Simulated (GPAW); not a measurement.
The S K edge of atom 1 in Na2S (Fm-3m), with 8 Na at 2.83 Å (cubic, site symmetry m-3m), was computed in 2 ways: full core hole (charged cell) and no core hole. Program and functional: GPAW, PBE, Gaussian full width 0.9 eV up to 4 eV, rising linearly to 3.5 eV at 25 eV; cells of 3 and 12 atoms (the run without a hole in the smaller).

Each run is counted from its own lowest empty level or Fermi level and scaled to a mean of 1 over its first 20 eV.

```
E (eV)  run 1  run 2
  -2.0   0.00   0.00
  -1.5   0.00   0.00
  -1.0   0.00   0.00
  -0.5   0.00   0.00
   0.0   0.01   0.01
   0.5   0.07   0.07
   1.0   0.18   0.18
   1.5   0.49   0.46
   2.0   0.85   0.84
   2.5   0.96   0.85
   3.0   0.66   0.85
   3.5   0.88   1.28
   4.0   1.25   1.86
   4.5   1.64   2.12
   5.0   2.08   1.87
   5.5   1.56   1.18
   6.0   0.98   0.59
   6.5   0.86   0.42
   7.0   0.78   0.47
   7.5   0.63   0.52
   8.0   0.54   0.58
   8.5   0.57   0.72
   9.0   0.70   0.95
   9.5   0.86   1.31
  10.0   0.98   1.65
  10.5   1.18   1.73
  11.0   1.49   1.55
  11.5   1.68   1.27
  12.0   1.54   1.05
  12.5   1.16   0.95
  13.0   0.87   0.94
  13.5   0.84   0.99
  14.0   1.02   1.10
  14.5   1.22   1.21
  15.0   1.28   1.23
  15.5   1.21   1.15
  16.0   1.08   1.02
  16.5   1.00   0.94
  17.0   0.98   0.91
  17.5   1.02   0.91
  18.0   1.07   0.92
  18.5   1.10   0.92
  19.0   1.09   0.93
  19.5   1.05   0.93
  20.0   0.99   0.90
  20.5   0.94   0.85
  21.0   0.89   0.78
  21.5   0.84   0.72
  22.0   0.78   0.66
  22.5   0.71   0.60
  23.0   0.62   0.55
  23.5   0.54   0.50
  24.0   0.47   0.46
  24.5   0.41   0.43
  25.0   0.39   0.43
  25.5   0.38   0.44
  26.0   0.41   0.49
  26.5   0.45   0.56
  27.0   0.51   0.65
  27.5   0.57   0.74
  28.0   0.65   0.83
  28.5   0.72   0.91
  29.0   0.79   0.97
  29.5   0.85   1.03
  30.0   0.88   1.07
  30.5   0.89   1.09
  31.0   0.89   1.08
  31.5   0.87   1.05
```

The database entry behind the starting cell differs from later determinations by our own check (about 0.15 % long), so it need not match the best structure at ambient conditions.

Question: Which run is which?

Run 1: no core hole (area from −2 to 6 eV 5.6, main maxima 2.4 eV (0.97), 5.0 eV (2.08), 11.6 eV (1.68), 14.9 eV (1.28) and 18.6 eV (1.10)). Run 2: full core hole (charged cell) (area from −2 to 6 eV 6.0, main maxima 2.2 eV (0.89), 4.6 eV (2.12), 10.4 eV (1.74) and 14.8 eV (1.24)). With each curve scaled to its own mean, the area from −2 to 6 eV with the hole is 6.0 against 5.6, and the centre of weight from −1 to 20 eV moves by -0.3 eV (first and strongest maxima below 20 eV: 2.4 eV (0.97), 5.0 eV (2.08), 11.6 eV (1.68) and 14.9 eV (1.28) without the hole, 2.2 eV (0.89), 4.6 eV (2.12), 10.4 eV (1.74) and 14.8 eV (1.24) with it); the shape changes all the same, by 25 % r.m.s.

Measured cost of the runs behind these results (GPAW, PBE, Na2S, cutoff 500 eV), all on 4 MPI ranks of Arm Neoverse V2, shared host:

| run | atoms | k-mesh | spectrum's k-mesh | empty bands | core hole | wall time |
| --- | --- | --- | --- | --- | --- | --- |
| SCF | 3 | 7×7×7 | – | – | – | 4.8 s |
| core-level spectrum | 3 | 7×7×7 | 6×6×6 | 45 | – | 12 s |
| core-level spectrum | 12 | 3×3×3 | 4×4×4 | 169 | FCH | 2.2 min |

[Banner, clock and machine lines of the logs are left out without a mark of their own.]

[Logs are printed without paths, hosts, clocks, repeated set-up lines and the standing remarks that a program may print on its own settings, such as how far it seeks lower states.]

[Hosts, paths, dates, database ids (printed as entryN), source tags and the programs' standing remarks are cut or masked in the printed files.]

[Lists of maxima count a maximum above −3 eV only where it reaches 4 % of the highest in the window and stands out from its surroundings by 2 % of it (1.5 % where it reaches 55 %); shoulders and weaker maxima are passed over, and of the rest the first, up to two pre-edge ones and the few strongest are named.]
